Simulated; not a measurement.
# V_B in MgB2C2 (Pnnm), charge −1, part 2 of 2

Wanted: the geometry of V_B at charge −1 in MgB2C2 (Pnnm), and the states that it brings. We take a cell of 80 host atoms with 1 B taken out.

Plane-wave PAW DFT, PBEsol; relaxation and single points of a defect supercell at fixed charge in a uniform background.

So far: The structure; Geometry, PBEsol.

## (3) Levels and charges at this geometry

Level of this step: plane-wave PAW DFT, PBEsol; single point of a charged defect supercell on the structure relaxed with PBEsol.

Defect states can disperse in a cell of this size, so the energy is taken again at a 2×2×2 shifted mesh, on the relaxed structure. This run also reports how far each state near the gap is spread.

The sampling is now a 2×2×2 shifted mesh.

qm1.point/input.yaml

```yaml
crystal:
  checkpoint: "../qm1.relax_smeared.run"
  host: checkpoint
total_charge: -1
basis:
  ecutwfc: 420
  xc_grid: 2
hamiltonian:
  xc: pbesol
kpoints:
  mp_grid: { grid: [2, 2, 2], shift: [0.5, 0.5, 0.5] }
scf:
  occupations: { method: fermi_dirac, width: 0.01 }
  max_iter: 60
output:
  forces: true
  eigenvalues: true
  charged_corrections:
    epsilon: [10.49, 6.47, 9.37]
    static_epsilon: [15.98, 10.31, 13.23]
    defect_position: [0.423087, 0.806538, 0.5]
  eigenstates: { localisation: true }
  populations: true
  band_densities: [{ bands: [v1, v1] }, { bands: [c1, c1] }]
  write_density: true
  write_potential: true
  volumetric_format: npy
checkpoint:
  read: "../qm1.relax_smeared.run"
  write: "../qm1.point.run"
  compress: false
  write_wavefunctions: false
  write_every: 100000
```

Started as:

```bash
> dft run input.yaml --threads 4 --pin off --max-ram 6594MiB --backend cpu --events-out ev --progress --plain --runs-dir out
```

Numbers of over 12 decimals in the logs are rounded to 6 here.

The log of the run:

```text
[...]
crystal.checkpoint: the structure is that of <dir>, a `relax` run, at its step 8: its result, under pbesol at a charge of -1 e; 79 atoms read, 0 with a starting moment; crystal.structure_sha256 for this input is
[...]
Crystal: 79 atoms, lattice volume = 732.606 Å³
Basis set: ecut = 420 eV, 14317 PW (Γ), exchange–correlation on 120×120×150 points (8 copies of the dense FFT grid, shifted against one another)
Bands: 270, of which v1, the nominal top of the filled ones, is band 191 counted from 1 (190 counted from 0)
Symmetry: 1 space group operations
[...]
k-points: 4 of 8 (time reversal used)
[...]
Stability of the state it starts from, as read at its close in the unpolarized treatment: not read negative (Ritz values of 1 − χ₀K, real part plus size of imaginary part, from 1.1 to 1.6, by its mixing steps under no symmetry)
[...]
iter 1 solved again at ethr=4.56e-5 eV; its pass at ethr=3.10e-3 eV (dr2=1.74e-1 eV) is discarded
[...]
SCF iter   8: F=-43217.086852 eV  HF=-43217.086852 eV  |F-HF|=1.86e-8  |Δ(HF+E_count)|=   4.81e-8  Δρ=1.18e-6  dr2=2.35e-8  ethr=2.62e-11  ⟨swp⟩=17.5  Hψ=8660  notcnv=0
SCF 1 converged in 8 iterations: F = -43217.086852 eV  dr2 = 2.35e-8
[...]
SCF converged after 8 iterations
Free energy (F): -43217.086852 eV
[...]
Internal energy: -43217.086081 eV  (E = F + TS)
E sigma→0 (E₀):  -43217.086467 eV
Entropy (-TS):   -0.000771 eV (-0.010 meV/atom)
Fermi energy:    8.697943 eV
[...]
--- Forces (eV/Å), atoms counted from 1 ---
  atom   1  Mg    -0.01572367     0.00555948    -0.00292248
  atom   2  Mg     0.00111056    -0.02804630     0.02019761
  [... 19 atoms left out ...]
  atom  22  Mg     0.00584670    -0.02681526     0.00595935
  [... 5 atoms left out ...]
  atom  28  B      0.12607060    -0.02276860     0.11590387
  atom  29  B      0.30140569     0.04250356    -0.08462647
  [... 4 atoms left out ...]
  atom  34  C     -0.14892392     0.10760528    -0.10452830
  [... 7 atoms left out ...]
  atom  42  Mg     0.00517446    -0.02665331    -0.00375170
  [... 1 atom left out ...]
  atom  44  Mg    -0.04357015     0.07861510    -0.00075356
  [... 3 atoms left out ...]
  atom  48  B      0.12565653    -0.01945378    -0.11618594
  [... 4 atoms left out ...]
  atom  53  C     -0.14677589     0.10750195     0.10358727
  [... 4 atoms left out ...]
  atom  58  C     -0.03194650    -0.14012603    -0.00063016
  [... 9 atoms left out ...]
  atom  68  B      0.30077518     0.03822611     0.08393063
  [... 11 atoms left out ...]
  max |Σ_I F_I| component: 5.26e-5 eV/Å
[...]
F Makov-Payne    = n/a  (the rows are of the electrons' constant alone; dft place-levels tells what screens the charge)
[...]
--- Band table (eV) ---
[...]
[... further k-points left out ...]
--- Löwdin populations: 79 sites ---
  site symbol       q [e]
     0     Mg      8.3127
     1     Mg      8.3106
  [... 19 atoms left out ...]
    21     Mg      8.3604
  [... 5 atoms left out ...]
    27      B      3.1528
    28      B      3.1589
  [... 4 atoms left out ...]
    33      C      4.7199
  [... 7 atoms left out ...]
    41     Mg      8.3604
  [... 1 atom left out ...]
    43     Mg      8.3658
  [... 3 atoms left out ...]
    47      B      3.1528
  [... 4 atoms left out ...]
    52      C      4.7199
  [... 4 atoms left out ...]
    57      C      4.8501
  [... 9 atoms left out ...]
    67      B      3.1590
  [... 11 atoms left out ...]
  spilling = 0.005379 (of n_electrons = 382.000000)
--- Band densities, each state counted as filled ---
  window                                       electrons  max residual (eV)  cut levels
  bands: [v1, v1]                               2.000000             1.3e-9           0
  bands: [c1, c1]                               2.000000             1.1e-4           0
```

Wall time 62 s (4 threads of Arm Neoverse V2, shared host); peak memory 3.6 GiB.

In the SCF lines HF is the Harris–Foulkes energy and dr2 the Hartree energy of the density residual, in eV; the loop may stop once dr2 is under the threshold and the program's other checks hold. Hψ counts applications of the Hamiltonian.

Under PBEsol at a 2×2×2 shifted mesh the largest force component on this structure is 0.34 eV/Å, so it isn't at rest in these settings.

States next to the filling edge at the first k-point, on the run's own zero (eigenstates.tsv). The participation number counts the atoms that a state is spread over, of 79; bands count from 0.

```
spin  band  energy (eV)  occupation  participation  largest share on  share
both   185        7.077        2.00           46.2               C77   0.05
both   186        7.246        2.00           40.9               C58   0.08
both   187        7.349        2.00           35.4               C57   0.08
both   188        7.442        2.00           34.6               C57   0.05
both   189        7.655        2.00           30.7               C58   0.13
both   190        8.303        2.00           12.2               C58   0.26
both   191        8.748        0.01            9.1               C53   0.22
both   192        9.366        0.00           55.6                B9   0.04
both   193        9.606        0.00           53.0                B9   0.04
both   194        9.710        0.00           44.1               B49   0.05
both   195        9.806        0.00           58.8                B5   0.04
```

Under PBEsol at the first k-point of a 2×2×2 shifted mesh, the highest filled state is spread over 12 of 79 atoms, and the lowest empty one, 0.45 eV above it, is spread over 9 of 79 atoms.

Löwdin populations of the atoms near the centre, and their excess over far atoms of the same element, which can also hold differences between inequivalent host sites (the log counts sites from 0):

| atom | distance from the centre (Å) | electrons | excess |
| --- | --- | --- | --- |
| C34 | 1.72 | 4.720 | 0.069 |
| C53 | 1.74 | 4.720 | 0.069 |
| C58 | 1.93 | 4.850 | 0.199 |
| Mg44 | 2.19 | 8.366 | 0.053 |
| Mg22 | 2.30 | 8.360 | 0.048 |
| Mg42 | 2.31 | 8.360 | 0.048 |
| B28 | 2.67 | 3.153 | 0.000 |
| B48 | 2.68 | 3.153 | 0.000 |

Smooth density of the highest filled band in the ab plane at fractional z = 0.500, through the centre, with atoms of Mg and B and C within 0.45 Å of it.

Values in Å⁻³, 13 rows by 16 columns, each cell a mean:
```
0.00 0.00 0.00 0.01 0.07 0.20 0.14 0.05 0.01 0.00 0.00 0.01 0.01 0.01 0.00 0.00
0.00 0.00 0.00 0.00 0.01 0.02 0.02 0.01 0.00 0.00 0.00 0.00 0.00 0.00 0.00 0.00
0.00 0.00 0.00 0.00 0.00 0.00 0.00 0.00 0.00 0.00 0.00 0.00 0.00 0.00 0.00 0.00
0.00 0.00 0.00 0.00 0.00 0.00 0.01 0.01 0.01 0.01 0.00 0.00 0.00 0.00 0.00 0.00
0.00 0.00 0.01 0.00 0.00 0.00 0.00 0.01 0.01 0.01 0.00 0.00 0.00 0.00 0.00 0.00
0.00 0.00 0.01 0.01 0.00 0.00 0.00 0.00 0.00 0.00 0.00 0.01 0.02 0.01 0.01 0.00
0.00 0.00 0.01 0.01 0.01 0.00 0.00 0.00 0.00 0.00 0.00 0.01 0.02 0.01 0.00 0.00
0.00 0.00 0.00 0.00 0.00 0.00 0.00 0.00 0.00 0.00 0.00 0.00 0.00 0.00 0.00 0.00
0.00 0.00 0.00 0.00 0.00 0.00 0.00 0.00 0.00 0.00 0.00 0.00 0.00 0.01 0.01 0.01
0.00 0.00 0.01 0.01 0.01 0.00 0.00 0.00 0.00 0.00 0.00 0.00 0.00 0.01 0.01 0.00
0.00 0.00 0.03 0.09 0.05 0.01 0.00 0.00 0.00 0.00 0.00 0.00 0.00 0.00 0.00 0.00
0.00 0.00 0.03 0.20 0.25 0.02 0.01 0.01 0.00 0.00 0.01 0.00 0.00 0.00 0.00 0.00
0.00 0.00 0.00 0.02 0.20 0.40 0.13 0.04 0.01 0.00 0.02 0.02 0.02 0.01 0.00 0.00
```
Columns run along a (8.5 Å), rows up along b (8.5 Å). Atoms in or near the plane, at fractional coordinates: Mg at (0.01, 0.00), Mg at (0.47, 0.53), B at (0.91, 0.31), B at (0.08, 0.69), B at (0.58, 0.20), C at (0.22, 0.50), C at (0.72, 0.00), C at (0.28, 0.05), C at (0.78, 0.50).

Smooth density of the lowest empty band in the ab plane at fractional z = 0.500, through the centre, with atoms of Mg and B and C within 0.45 Å of it.

Values in units of 1e-2 Å⁻³, 13 rows by 16 columns, each cell a mean:
```
0.0 0.0 0.0 0.1 0.5 1.5 1.1 0.4 0.1 0.0 0.0 0.1 0.0 0.0 0.0 0.0
0.0 0.0 0.0 0.0 0.0 0.1 0.1 0.1 0.0 0.0 0.0 0.0 0.0 0.0 0.0 0.0
0.0 0.0 0.0 0.0 0.0 0.0 0.1 0.1 0.1 0.1 0.0 0.0 0.0 0.0 0.0 0.0
0.0 0.0 0.0 0.0 0.0 0.0 0.2 0.3 0.4 0.2 0.0 0.0 0.0 0.0 0.0 0.0
0.0 0.0 0.0 0.0 0.0 0.0 0.1 0.2 0.2 0.1 0.0 0.0 0.1 0.1 0.0 0.0
0.0 0.0 0.0 0.0 0.0 0.0 0.1 0.1 0.1 0.0 0.0 0.1 0.6 0.3 0.1 0.0
0.0 0.0 0.1 0.1 0.0 0.0 0.0 0.2 0.1 0.0 0.0 0.0 1.4 0.4 0.1 0.0
0.0 0.0 0.0 0.0 0.0 0.0 0.0 0.0 0.0 0.0 0.0 0.0 0.1 0.1 0.0 0.0
0.0 0.0 0.0 0.0 0.0 0.0 0.0 0.0 0.0 0.0 0.0 0.0 0.0 0.1 0.1 0.1
0.0 0.0 0.1 0.1 0.0 0.0 0.0 0.0 0.0 0.0 0.0 0.0 0.0 0.1 0.1 0.0
0.0 0.0 0.3 0.7 0.3 0.0 0.0 0.0 0.0 0.0 0.0 0.0 0.0 0.0 0.0 0.0
0.0 0.0 0.2 1.6 1.9 0.2 0.2 0.1 0.0 0.0 0.0 0.0 0.0 0.0 0.0 0.0
0.0 0.0 0.0 0.2 1.6 3.6 1.3 0.4 0.1 0.0 0.0 0.1 0.1 0.0 0.0 0.0
```
Columns run along a (8.5 Å), rows up along b (8.5 Å). Atoms in or near the plane, at fractional coordinates: Mg at (0.01, 0.00), Mg at (0.47, 0.53), B at (0.91, 0.31), B at (0.08, 0.69), B at (0.58, 0.20), C at (0.22, 0.50), C at (0.72, 0.00), C at (0.28, 0.05), C at (0.78, 0.50).

Electrostatic potential energy in the ab plane at fractional z = 0.500, through the centre, with atoms of Mg and B and C within 0.45 Å of it. With pseudopotentials it is smooth inside the atoms' cores, unlike the true potential.

Values in eV, 13 rows by 16 columns, each cell a mean:
```
-45 -27   3  10   7   3  10   9   7   8   5 -23 -26   5   6 -14
  1   1   6  11  13  13  13  12  10   9  11  10   9  10  10   7
  0   1   8  11  12  13  13  13  13  12  12  12  12  12  11   8
-28 -45 -10   9  11  11  11  12  12  13  12  12  12  12  11   6
 -5 -32 -18   6  10   6  -1  -3   6  10  11  10  11  11  11   8
  7   5 -11 -24   0   5 -22 -52 -29   3   8  -8 -25   0   9   8
  6   8  -9 -53 -34   4  -3 -39 -41  -4   7  -9 -52 -35   5   7
  7   9   9  -1  -5   7   9   4   0   4   9  10  -1 -11  -3   5
  6  10  12  12  12  12  11   9   7   8  10  12   9 -12 -45 -24
  3  11  12  13  13  13  12   7 -16 -22   2  11  11   3 -24 -28
  8  11  11  10  10  12  12   8 -18 -50 -22   8  11  10   7   5
 -2   7   9  -9 -34  -7  10  10   6  -4  -8  -2   8   9   4  -5
-50 -13   7  -2 -44 -36   6   8   7   8 -14 -51 -25   7   0 -40
```
Columns run along a (8.5 Å; values clipped at the 3rd and 97th percentile), rows up along b (8.5 Å). Atoms in or near the plane, at fractional coordinates: Mg at (0.01, 0.00), Mg at (0.47, 0.53), B at (0.91, 0.31), B at (0.08, 0.69), B at (0.58, 0.20), C at (0.22, 0.50), C at (0.72, 0.00), C at (0.28, 0.05), C at (0.78, 0.50).

From the caveats of place-levels on the PBEsol run of this state at a 2×2×2 shifted mesh, each cut to its opening words:

- charge −1: how wide its charge is, is not read beside other atoms or cores, and a band state would take no correction
- charge −1: its alignment with the host at atomic sites is doubtful: the mean over the far sites moves by +0.0540 eV from their farther parts to their nearer, more than [...]
- charge −1: the host's ions (past the first shell or, of a walk that freed a part, those that it held) aren't shown at rest: they stand up to 0.277 Å off their sites, 4.70 [...]
- charge −1: its sublattices stand up to 0.0498 Å off the host's, which by the two runs' forces adds about +0.04 eV to its energy against the host's, and moves the band [...]
- charge −1: its displacements don't fall off away from the defect: farther atoms stand 0.023 Å off the host's places

## (4) Summary of results

```yaml
charge: −1
total_moment: none, the run has no spin polarisation
energy_over_the_lowest_state_of_this_charge_uncorrected: 0.57 eV
energy_gained_in_the_first_finished_relaxation_of_this_state_as_set_up: 6.68 eV, from the randomly displaced start
largest_displacement_from_the_ideal_sites: 0.47 Å
atoms_nearest_to_the_centre: C 1.72, C 1.74, C 1.93, Mg 2.19, Mg 2.30, Mg 2.31 Å
correction_by_place_levels_image_charge_and_alignment_pbesol: 0.27 eV
highest_filled_state_at_the_first_k_point: spread over 12 of 79 atoms
lowest_empty_state_at_the_first_k_point: 0.45 eV above it, spread over 9 of 79 atoms
```

At charge −1 the cell relaxes by 6.68 eV from its start (a figure that depends in part on that start) in its first finished relaxation; after the last one (PBEsol) atoms stand up to 0.47 Å from the ideal sites; at the first k-point the highest filled state is spread over 12 of 79 atoms and the lowest empty one lies 0.45 eV above it. place-levels (PBEsol) holds charge −1 at 2 μB (lowest) and 0 μB (0.59 eV over the lowest), and puts (0/−1) at 0.12 eV and (−1/−2) at 1.74 eV (no change of the lowest state) above the valence top, with a gap of 1.27 eV. Another run of this charge, with another spin or start, lies 0.57 eV lower under PBEsol at a 2×2×2 shifted mesh, so this is not the ground state. The energy fell by 6.678 eV from the randomly displaced start; against the sites as typed, C58 ends farthest off, by 0.47 Å, once the mean shift is taken out. Fixed occupations did not converge here, and a width of 0.01 eV did. Limits: the images are only 8.5 Å apart; PBEsol makes the gap too small and tends to spread out bound carriers; force components of up to 0.34 eV/Å remain in a run at the final settings.

[Logs are printed without paths, hosts, clocks, repeated set-up lines and the standing remarks that a program may print on its own settings, such as how far it seeks lower states.]

[Hosts, paths, dates, database ids (printed as entryN), source tags and the programs' standing remarks are cut or masked in the printed files.]

[A defect's name tells the site on which it was built; relaxed atoms can leave that site.]

[For some hosts the program warned that the k-mesh of the response run may be too coarse for force constants and the static dielectric constant; such warnings are not shown here.]
